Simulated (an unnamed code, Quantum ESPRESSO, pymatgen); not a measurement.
# Ba2CaMoO6: relaxed cells against the measured structure

The experiment: a structure determination of Ba2CaMoO6 (doi:10.1016/j.jssc.2011.11.007, 2012; from the Crystallography Open Database) gives coordinates of symmetry Fm-3m and, in the standard setting, a = 8.3801 Å; the temperature isn't stated. No second independent entry passed a screen for date, conditions and known doubts. An edge of 8.37823 Å at 300 K is reported in arxiv:2011.00103. The calculations give a static lattice, without the thermal and zero-point expansion that the measured cell holds, so a cell somewhat smaller than measured can be the better one. How near does each level of theory come, and at what cost?

Calculated with the unnamed code; plane-wave DFT, scalar-relativistic, without spin-orbit coupling; levels PBEsol, LDA, r2SCAN, r2SCAN+rVV10 and PBEsol-D3(BJ), program as each step says.

## (1) Set-up

It takes space group Fm-3m (No. 225, cubic). The conventional cell has a = 8.380 Å, b = 8.380 Å, c = 8.380 Å, α = 90.00°, β = 90.00°, γ = 90.00°. Nearest to Ba lie 12 O at 2.97 Å. Ca has 6 O at 2.28 Å nearest. Nearest to Mo lie 6 O at 1.91 Å. Nearest to O lie 1 Mo at 1.91 Å and 1 Ca at 2.28 Å and 4 Ba at 2.97 Å. Farther neighbours and most contacts between anions are not listed.

## (2) PBEsol, the base run

The work starts with PBEsol at the base settings of this series. The cutoff is 420 eV.

File input.yaml:

```yaml
crystal:
  lattice:
    - [0.0, 4.1900565, 4.1900565]
    - [4.1900565, 0.0, 4.1900565]
    - [4.1900565, 4.1900565, 0.0]
  atoms:
    - { symbol: Ba, position: [0.25, 0.25, 0.25] }
    - { symbol: Ba, position: [0.75, 0.75, 0.75] }
    - { symbol: Ca, position: [0.0, 0.0, 0.0] }
    - { symbol: Mo, position: [0.5, 0.5, 0.5] }
    - { symbol: O, position: [0.72814, 0.27186, 0.27186] }
    - { symbol: O, position: [0.27186, 0.72814, 0.27186] }
    - { symbol: O, position: [0.27186, 0.72814, 0.72814] }
    - { symbol: O, position: [0.72814, 0.27186, 0.72814] }
    - { symbol: O, position: [0.27186, 0.27186, 0.72814] }
    - { symbol: O, position: [0.72814, 0.72814, 0.27186] }
kpoints:
  mp_grid: { grid: [6, 6, 6] }
scf:
  occupations: { method: fermi_dirac, width: 0.05 }
hamiltonian:
  xc: pbesol
  pseudopotentials: { kind: paw, paw: { folder: soft_1 }, xc_functional: pbe }
relax:
  f_tol: 0.01
  max_steps: 60
  cell: { stress_tol: 0.02 }
output:
  forces: true
  stress: true
  write_density: true
  write_potential: true
  elf: true
  volumetric_format: npy
```

Started as:

```
dft run input.yaml --threads 4 --pin off --max-ram 16384MiB --backend cpu --events-out ev --progress --plain --runs-dir out
```

Numbers of over 12 decimals in the logs are rounded to 6 here.

Log:

```text
Engine: dft, aarch64-unknown-linux-gnu
Pseudopotentials: kind: paw
Pseudopotential: Ba, paw, valence charge 10, recommended cutoff 420 eV (normal), soft_1/Ba.paw
Pseudopotential: Ca, paw, valence charge 10, recommended cutoff 420 eV (normal), soft_1/Ca.paw
Pseudopotential: Mo, paw, valence charge 14, recommended cutoff 420 eV (normal), soft_1/Mo.paw
Pseudopotential: O, paw, valence charge 6, recommended cutoff 420 eV (normal), soft_1/O.paw
Functional definition: PBEsol
  exchange = pbesol_x
  correlation = pbesol_c
Crystal: 10 atoms, lattice volume = 147.126 Å³
Basis set: ecut = 420 eV, 2891 PW (Γ), exchange–correlation on 80×80×80 points (8 copies of the dense FFT grid, shifted against one another)
Bands: 50, of which v1, the nominal top of the filled ones, is band 40 counted from 1 (39 counted from 0)
Symmetry: 48 space group operations
Space group: Fm-3m (ITA 225), of the structure as read, at distance tolerance 5.3e-5 Å
k-points: 16 of 216
Non-local potential: Ba, projectors of the file, l = 0: 3, l = 1: 2, l = 2: 2, l = 3: 2
Non-local potential: Ca, projectors of the file, l = 0: 3, l = 1: 2, l = 2: 2
Non-local potential: Mo, projectors of the file, l = 0: 3, l = 1: 2, l = 2: 2, l = 3: 1
Non-local potential: O, projectors of the file, l = 0: 2, l = 1: 2, l = 2: 1
PAW form: soft (Blöchl's): semilocal exchange-correlation on the pseudo side does not see the compensation charge
PAW frozen core: Ba, regenerated for the run's functional, and the local potential with it (the file was generated under x = pbe(κ = 0.804, μ = 0.219515), c = pbe(β = 0.066725))
PAW frozen core: Ca, regenerated for the run's functional, and the local potential with it (the file was generated under x = pbe(κ = 0.804, μ = 0.219515), c = pbe(β = 0.066725))
PAW frozen core: Mo, regenerated for the run's functional, and the local potential with it (the file was generated under x = pbe(κ = 0.804, μ = 0.219515), c = pbe(β = 0.066725))
PAW frozen core: O, regenerated for the run's functional, and the local potential with it (the file was generated under x = pbe(κ = 0.804, μ = 0.219515), c = pbe(β = 0.066725))
PAW one-centre angular grid: Ba, 194 points (default); XC on 64 Gauss nodes
PAW one-centre angular grid: Ca, 110 points (default); XC on 64 Gauss nodes
PAW one-centre angular grid: Mo, 590 points (default); XC on 64 Gauss nodes
PAW one-centre angular grid: O, 110 points (default); XC on 64 Gauss nodes
Initial density: superposition of atomic densities (chi_scale 0.1, normalization cell, long waves kept (reshape's long-wave potential 0.01 eV rms))
Initial wavefunctions: pseudopotential atomic-orbital guess
Functional: x = pbesol(κ = 0.804, μ = 0.123457), c = pbesol(β = 0.046)
SCF iter   1: F=—  HF=-21805.832018 eV  |F-HF|=—  |Δ(HF+E_count)|=         —  Δρ=1.06e-1  dr2=4.71e1  ethr=3.10e-3  ⟨swp⟩=14.8  Hψ=4378  notcnv=0  defer=1
preconditioner: auto → Resta (q_TF=auto, 2.465 Å⁻¹)  ε∞=4.6  [insulator: Δε(μ)=2.825 eV  Ē_g=13.174 eV  σ=0.050 eV  W_gap=1.00  n_scr=26 (ndim 8)  ℏωp=24.9 eV  f_vac=0.000  D(μ)=0.00/eV (n_scr^D=0)  ε∞_Penn≈4.6]
SCF iter   2: F=—  HF=-21794.559615 eV  |F-HF|=—  |Δ(HF+E_count)|=    1.13e1  Δρ=3.00e-2  dr2=1.81e0  ethr=3.10e-3  ⟨swp⟩=5.2  Hψ=3148  notcnv=0  defer=51
SCF iter   3: F=—  HF=-21794.301229 eV  |F-HF|=—  |Δ(HF+E_count)|=   2.58e-1  Δρ=1.46e-2  dr2=2.75e-1  ethr=2.26e-3  ⟨swp⟩=4.2  Hψ=1361  notcnv=0  defer=58
SCF iter   4: F=—  HF=-21794.312003 eV  |F-HF|=—  |Δ(HF+E_count)|=   1.08e-2  Δρ=9.47e-3  dr2=1.52e-1  ethr=3.44e-4  ⟨swp⟩=4.1  Hψ=1762  notcnv=0  defer=58
SCF iter   5: F=—  HF=-21794.289454 eV  |F-HF|=—  |Δ(HF+E_count)|=   2.25e-2  Δρ=3.20e-3  dr2=1.99e-2  ethr=1.90e-4  ⟨swp⟩=2.9  Hψ=1176  notcnv=0  defer=57
SCF iter   6: F=—  HF=-21794.288063 eV  |F-HF|=—  |Δ(HF+E_count)|=   1.39e-3  Δρ=6.74e-4  dr2=1.26e-3  ethr=2.49e-5  ⟨swp⟩=2.7  Hψ=1454  notcnv=0  defer=57
SCF iter   7: F=—  HF=-21794.288130 eV  |F-HF|=—  |Δ(HF+E_count)|=   6.70e-5  Δρ=2.12e-4  dr2=1.17e-4  ethr=1.58e-6  ⟨swp⟩=2.0  Hψ=843  notcnv=0  defer=57
SCF iter   8: F=—  HF=-21794.288128 eV  |F-HF|=—  |Δ(HF+E_count)|=   2.25e-6  Δρ=2.23e-5  dr2=1.21e-6  ethr=1.47e-7  ⟨swp⟩=2.1  Hψ=862  notcnv=0  defer=57
SCF iter   9: F=—  HF=-21794.288139 eV  |F-HF|=—  |Δ(HF+E_count)|=   1.17e-5  Δρ=6.80e-6  dr2=1.00e-7  ethr=1.25e-10  ⟨swp⟩=8.7  Hψ=4964  notcnv=0
SCF iter  10: F=-21794.288139 eV  HF=-21794.288139 eV  |F-HF|=7.28e-12  |Δ(HF+E_count)|=   1.79e-8  Δρ=8.05e-7  dr2=8.68e-10  ethr=1.25e-10  ⟨swp⟩=8.0  Hψ=4437  notcnv=0
SCF 1 converged in 10 iterations: F = -21794.288139 eV  dr2 = 8.68e-10
  greatest PAW one-centre occupation: 0.999 electrons in one spin orbital (limit 2), on the Mo atom at site 3 (counted from 0), in its partial waves of l = 0
relax step   1: F+E_penalty+E_count = -21794.28813948 eV  Δ(F+E_penalty+E_count) = +0.000e0 eV  max|allowed force component| = 3.334e-1 eV/Å  Δτ_max = 0.0000 Å  P = -1.153 GPa  Ω = 147.126 Å³  (10 SCF iters, dr2 threshold 1.00e-7 eV, accepted)
[...]
relax step   2: F+E_penalty+E_count = -21794.31231654 eV  Δ(F+E_penalty+E_count) = -2.418e-2 eV  max|allowed force component| = 7.961e-2 eV/Å  Δτ_max = 0.0188 Å  P = +1.008 GPa  Ω = 143.554 Å³  energy of the carried Pulay correction = +7.178e-3 eV  (6 SCF iters, dr2 threshold 1.00e-6 eV, accepted)
[...]
relax step   3: F+E_penalty+E_count = -21794.31468903 eV  Δ(F+E_penalty+E_count) = -2.372e-3 eV  max|allowed force component| = 1.095e-2 eV/Å  Δτ_max = 0.0049 Å  P = -0.106 GPa  Ω = 144.966 Å³  energy of the carried Pulay correction = +4.319e-3 eV  (6 SCF iters, dr2 threshold 1.00e-6 eV, accepted)
[...]
relax step   4: F+E_penalty+E_count = -21794.31491312 eV  Δ(F+E_penalty+E_count) = -2.241e-4 eV  max|allowed force component| = 5.211e-4 eV/Å  Δτ_max = 0.0001 Å  P = -0.003 GPa  Ω = 144.872 Å³  energy of the carried Pulay correction = +4.509e-3 eV  (6 SCF iters, accepted)
[...]
relax step   5: F+E_penalty+E_count = -21794.31082449 eV  Δ(F+E_penalty+E_count) = +4.089e-3 eV  max|allowed force component| = 5.930e-4 eV/Å  Δτ_max = 0.0000 Å  P = -0.051 GPa  Ω = 144.872 Å³  stress off target by 5.13e-2 GPa  SCF on the basis re-selected at this cell (its energy is not comparable with the rows above)  (6 SCF iters)
[...]
relax step   6: F+E_penalty+E_count = -21794.31095010 eV  Δ(F+E_penalty+E_count) = -1.256e-4 eV  max|allowed force component| = 1.495e-4 eV/Å  Δτ_max = 0.0001 Å  P = -0.000 GPa  Ω = 144.814 Å³  energy of the carried Pulay correction = +1.165e-4 eV  (6 SCF iters, accepted)
[...]
relax step   7: F+E_penalty+E_count = -21794.31081542 eV  Δ(F+E_penalty+E_count) = +1.347e-4 eV  max|allowed force component| = 1.505e-4 eV/Å  Δτ_max = 0.0000 Å  P = -0.001 GPa  Ω = 144.814 Å³  stress off target by 1.09e-3 GPa  SCF on the basis re-selected at this cell (its energy is not comparable with the rows above)  (8 SCF iters)
basis re-selected at this cell: Δ(F+E_penalty+E_count) = +1.347e-4 eV, ΔP = -0.001 GPa vs the last step (what re-selecting the basis moved, of the pressure what is left beyond the Pulay correction that the steps carried, after the strain that the cell walked since its last selection, with what the two solves' SCF thresholds leave and, on support functions, any second-order correction that the steps lacked; it is no m [...]
SCF converged after 8 iterations
Free energy (F): -21794.310815 eV
Harris-Foulkes:  -21794.310815 eV  (|F-HF|=0.00e0)
Internal energy: -21794.310815 eV  (E = F + TS)
E sigma→0 (E₀):  -21794.310815 eV
Fermi energy:    10.304119 eV
--- Per-component energies (eV) ---
  E_band       = -273.982951
  E_kinetic    = 2007.311036
  E_local      = -4638.590724  (includes V_loc(G=0)·N_el)
  E_nonlocal   = 738.856470
  E_hartree    = 1687.626987
  E_xc         = -1124.029548
  E_vxc        = -1184.428839  (∫ρ·V_xc dr)
  E_paw        = -15155.475068  (= ΣΔE_a)
  E_vpaw       = -572.389478  (= ΣTr[D̂ρ^β])
  E_aug_tail   = 0.004612  (compensation charges beyond the density's cutoff)
  E_ewald      = -5310.857277
  E_core_change = 0.842697  (= ΣΔE_core)
  E_smearing   = -0.000000  (= −TS)
  E_closure    = 0.000000  (closes the sum)
  Σ components = -21794.310815   (vs F -21794.310815, Δ=0.00e0)
--- Forces (eV/Å), atoms counted from 1 ---
  atom   1  Ba     0.00000000    -0.00000000    -0.00000000
  atom   2  Ba    -0.00000000     0.00000000     0.00000000
  atom   3  Ca    -0.00000000     0.00000000     0.00000000
  atom   4  Mo     0.00000000    -0.00000000    -0.00000000
  atom   5  O     -0.00015046     0.00000000    -0.00000000
  atom   6  O     -0.00000000    -0.00015046    -0.00000000
  atom   7  O      0.00015046     0.00000000     0.00000000
  atom   8  O      0.00000000     0.00015046     0.00000000
  atom   9  O      0.00000000    -0.00000000    -0.00015046
  atom  10  O      0.00000000     0.00000000     0.00015046
  max |Σ_I F_I| component: 1.74e-17 eV/Å
--- Stress (GPa, compression-positive) ---
       -0.001095      -0.000000      -0.000000
        0.000000      -0.001095       0.000000
       -0.000000      -0.000000      -0.001095
  P = ⅓ Tr σ = -0.0011 GPa (-0.011 kbar)
--- Band table (eV; the first three rows and the last of 16) ---
  k-point 0: bands = [... 36 lower, 8.9053, 9.1920, 9.1920, 9.1920, 11.7202, 11.7202, 11.7202, 13.7955, ... 6 higher]
  k-point 1: bands = [... 36 lower, 8.7653, 9.0806, 9.0806, 9.1273, 11.7818, 11.8488, 11.8488, 14.1242, ... 6 higher]
  k-point 2: bands = [... 36 lower, 8.5284, 8.8398, 8.8398, 8.9721, 11.9447, 12.0535, 12.0535, 14.9260, ... 6 higher]
  k-point 15: bands = [... 36 lower, 8.3711, 8.5182, 8.5583, 9.0009, 11.6734, 12.2520, 12.5193, 15.6081, ... 6 higher]
--- Relaxed structure (5 steps of the walk, 5 accepted, 2 SCFs on fresh bases) ---
  F+E_penalty+E_count = -21794.31081542 eV   max|allowed force component| = 1.505e-4 eV/Å   (the final SCF, on the basis selected at the relaxed cell)
  cell:  # Å, volume = 144.8144 Å³
    - [0, 4.167996, 4.167996]
    - [4.167996, 0, 4.167996]
    - [4.167996, 4.167996, 0]
  atoms:
    - { symbol: Ba, position: [0.25, 0.25, 0.25] }
    - { symbol: Ba, position: [0.75, 0.75, 0.75] }
    - { symbol: Ca, position: [0, 1.245263149813477e-19, 0] }
    - { symbol: Mo, position: [0.5, 0.5, 0.5] }
    - { symbol: O, position: [0.729809, 0.270191, 0.270191] }
    - { symbol: O, position: [0.270191, 0.729809, 0.270191] }
    - { symbol: O, position: [0.270191, 0.729809, 0.729809] }
    - { symbol: O, position: [0.729809, 0.270191, 0.729809] }
    - { symbol: O, position: [0.270191, 0.270191, 0.729809] }
    - { symbol: O, position: [0.729809, 0.729809, 0.270191] }
```

Elapsed: 21 s, on 4 threads of Arm Neoverse V1, shared host; peak memory 0.6 GiB; 73 s of CPU time.

The PAW files were generated with PBE; the program regenerates their frozen core and local potential for this functional.

Step by step:

```
step  energy less that of the first step (eV)  largest force component (eV/Å)  pressure (GPa)  volume (Å³)
   1                                   0.0000                          0.3334           -1.15       147.13
   2                                  -0.0242                          0.0796            1.01       143.55
   3                                  -0.0265                          0.0110           -0.11       144.97
   4                                  -0.0268                          0.0005            0.00       144.87
  5*                                  -0.0227                          0.0006           -0.05       144.87
   6                                  -0.0228                          0.0001            0.00       144.81
  7*                                  -0.0227                          0.0001            0.00       144.81
```

Relaxation steps marked * repeat the geometry before them on a plane-wave basis chosen anew for their cell, so energy and pressure can jump there.

Forces are held to the 48 operations that the run works with; a distortion that breaks them can't arise in this run.

```
conventional cell, symmetrised  before  after  change
                         a (Å)   8.380  8.336  -0.5 %
                         b (Å)   8.380  8.336  -0.5 %
                         c (Å)   8.380  8.336  -0.5 %
              volume (Å³/atom)   14.71  14.48  -1.6 %
```

The atoms that moved most (Å, as changes of fractional coordinates times the final cell):

```csv
atom,dx,dy,dz,length
O7,0.014,0.000,0.000,0.014
O8,0.000,0.014,0.000,0.014
O10,0.000,0.000,0.014,0.014
O5,-0.014,0.000,0.000,0.014
O6,0.000,-0.014,0.000,0.014
O9,0.000,0.000,-0.014,0.014
```

Final coordinates:

```
Ba Ca Mo O
1.0
     0.00000    4.16800    4.16800
     4.16800    0.00000    4.16800
     4.16800    4.16800    0.00000
Ba Ca Mo O
2 1 1 6
Direct
  0.25000 0.25000 0.25000
  0.75000 0.75000 0.75000
  0.00000 0.00000 0.00000
  0.50000 0.50000 0.50000
  0.72981 0.27019 0.27019
  0.27019 0.72981 0.27019
  0.27019 0.72981 0.72981
  0.72981 0.27019 0.72981
  0.27019 0.27019 0.72981
  0.72981 0.72981 0.27019
```

Conventional cell: a = 8.3360 Å (-0.53 %); volume 14.481 Å³ an atom.

PBEsol: volume error -1.6 %.

Valence density in the ac plane of the conventional cell at fractional y = 0.000, with atoms of Ca and Mo and O within 0.2 Å of it. It is the smooth field of the valence electrons, not physical close to the nuclei.

Ten even steps from '0' (0.0 e/Å³) to '9' (7.7 e/Å³), each cell a mean:
```
74101474115873126620026
31000121002431001100002
00000000000110000000000
00000000001320000000000
31000000003861000000002
83000000004961000000016
83000000001320000000016
31000000000000000000002
10000000000000000000001
42001210001320000110013
85114741014752002662137
96216961015873003983148
63112420003541001431025
21000000000110000000001
11000000000000000000001
52000000000110000000014
94000000002641000000027
62000000004972000000014
10000000002641000000001
00000000001110000000000
10000000001210000000001
52000242113652013310014
85101695126984138830037
```
Columns run along a (8.3 Å), rows up along c (8.3 Å), edges of the conventional cell, whose origin can differ from the input's. Atoms in or near the plane, at fractional coordinates: Ca at (0.00, 0.00), Ca at (0.50, 0.50), Mo at (0.50, 0.00), Mo at (0.00, 0.50), O at (0.27, 0.00), O at (0.77, 0.50), O at (0.73, 0.00), O at (0.23, 0.50), O at (0.00, 0.27), O at (0.50, 0.77), O at (0.50, 0.23), O at (0.00, 0.73).

Electrostatic potential energy in the ac plane of the conventional cell at fractional y = 0.000, with atoms of Ca and Mo and O within 0.2 Å of it. With pseudopotentials it is smooth inside the atoms' cores, unlike the true potential.

Values in eV, 12 rows by 16 columns, each cell a mean:
```
-38  -8  10  -2 -19  -4  -9 -44 -48 -21   1 -17 -11  10   0 -31
  6  10  13  14  14  14  10  -4  -9   7  13  14  14  14  11   7
-17   7  14  13  13  14  10 -24 -31   0  14  13  13  14  12 -11
-27   3  14  14  13  14  13  -2  -7  10  14  13  13  14  10 -20
-12   3  12  11  12  13  10   2  -1   7  12  13  11  12   7  -8
-54 -28  -4 -27 -19   8  -3 -40 -48 -14   9  -9 -29 -11 -13 -51
-48 -21   1 -17 -11  10   0 -31 -38  -8  10  -2 -19  -4  -9 -44
 -9   7  13  14  14  14  11   7   6  10  13  14  14  14  10  -4
-31   0  14  13  13  14  12 -11 -17   7  14  13  13  14  10 -24
 -7  10  14  13  13  14  10 -20 -27   3  14  14  13  14  13  -2
 -1   7  12  13  11  12   7  -8 -12   3  12  11  12  13  10   2
-48 -14   9  -9 -29 -11 -13 -51 -54 -28  -4 -27 -19   8  -3 -40
```
Columns run along a (8.3 Å; values clipped at the 3rd and 97th percentile), rows up along c (8.3 Å), edges of the conventional cell, whose origin can differ from the input's. Atoms in or near the plane, at fractional coordinates: Ca at (0.00, 0.00), Ca at (0.50, 0.50), Mo at (0.50, 0.00), Mo at (0.00, 0.50), O at (0.27, 0.00), O at (0.77, 0.50), O at (0.73, 0.00), O at (0.23, 0.50), O at (0.00, 0.27), O at (0.50, 0.77), O at (0.50, 0.23), O at (0.00, 0.73).

## (3) LDA

The local density approximation comes next; it usually gives cells that are too small.

input.yaml: that of step 2 with these lines changed.

```diff
@@ -21,3 +21,3 @@
 hamiltonian:
-  xc: pbesol
+  xc: lda
   pseudopotentials: { kind: paw, paw: { folder: soft_1 }, xc_functional: pbe }
@@ -30,5 +30 @@
   stress: true
-  write_density: true
-  write_potential: true
-  elf: true
-  volumetric_format: npy
```

Log:

```text
[...]
Crystal: 10 atoms, lattice volume = 147.126 Å³
Basis set: ecut = 420 eV, 2891 PW (Γ)
Bands: 50, of which v1, the nominal top of the filled ones, is band 40 counted from 1 (39 counted from 0)
Symmetry: 48 space group operations
[...]
k-points: 16 of 216
[...]
- { symbol: Ca, position: [0, 0, 0] }
    - { symbol: Mo, position: [0.500000, 0.500000, 0.500000] }
    - { symbol: O, position: [0.730525, 0.269475, 0.269475] }
    - { symbol: O, position: [0.269475, 0.730525, 0.269475] }
    - { symbol: O, position: [0.269475, 0.730525, 0.730525] }
    - { symbol: O, position: [0.730525, 0.269475, 0.730525] }
    - { symbol: O, position: [0.269475, 0.269475, 0.730525] }
    - { symbol: O, position: [0.730525, 0.730525, 0.269475] }
[key lines of the parts left out:]
SCF converged after 8 iterations
Free energy (F): -21519.681537 eV
Fermi energy:    10.469811 eV
P = ⅓ Tr σ = -0.0027 GPa (-0.027 kbar)
```

Elapsed: 20 s, on 4 threads; peak memory 0.58 GiB.

Conventional cell: a = 8.2515 Å (-1.53 %); volume 14.046 Å³ an atom.

LDA: volume error -4.5 %, against -1.6 % for PBEsol; the edges move by 1.01 % at most.

## (4) PBEsol, fixed cell

Holding the measured cell shows how hard the functional pushes on it, and relaxing the atoms shows whether the given positions are at rest.

input.yaml: that of step 3 with these lines changed.

```diff
@@ -21,3 +21,3 @@
 hamiltonian:
-  xc: lda
+  xc: pbesol
   pseudopotentials: { kind: paw, paw: { folder: soft_1 }, xc_functional: pbe }
@@ -26,3 +26,2 @@
   max_steps: 60
-  cell: { stress_tol: 0.02 }
 output:
```

Log:

```text
[...]
- { symbol: Ba, position: [0.75, 0.75, 0.75] }
    - { symbol: Ca, position: [0, 0, 0] }
    - { symbol: Mo, position: [0.5, 0.5, 0.5] }
    - { symbol: O, position: [0.729201, 0.270799, 0.270799] }
    - { symbol: O, position: [0.270799, 0.729201, 0.270799] }
    - { symbol: O, position: [0.270799, 0.729201, 0.729201] }
    - { symbol: O, position: [0.729201, 0.270799, 0.729201] }
    - { symbol: O, position: [0.270799, 0.270799, 0.729201] }
    - { symbol: O, position: [0.729201, 0.729201, 0.270799] }
[key lines of the parts left out:]
SCF converged after 6 iterations
Free energy (F): -21794.296992 eV
Fermi energy:    10.101035 eV
P = ⅓ Tr σ = -1.8770 GPa (-18.770 kbar)
```

Run time: 9.2 s. Hardware: 4 threads; peak memory 0.6 GiB; 34 s of CPU time.

Fixed cell: the pressure is -1.9 GPa, so this level wants a smaller cell; atoms move by 0.009 Å at most.

(Continued in part 2 of 2.)

[Logs are printed without paths, hosts, clocks, repeated set-up lines and the standing remarks that a program may print on its own settings, such as how far it seeks lower states.]

[Hosts, paths, dates, database ids (printed as entryN), source tags and the programs' standing remarks are cut or masked in the printed files.]

[Quantum ESPRESSO's closing line is left out.]

[This study's Quantum ESPRESSO runs used version 7.5.]
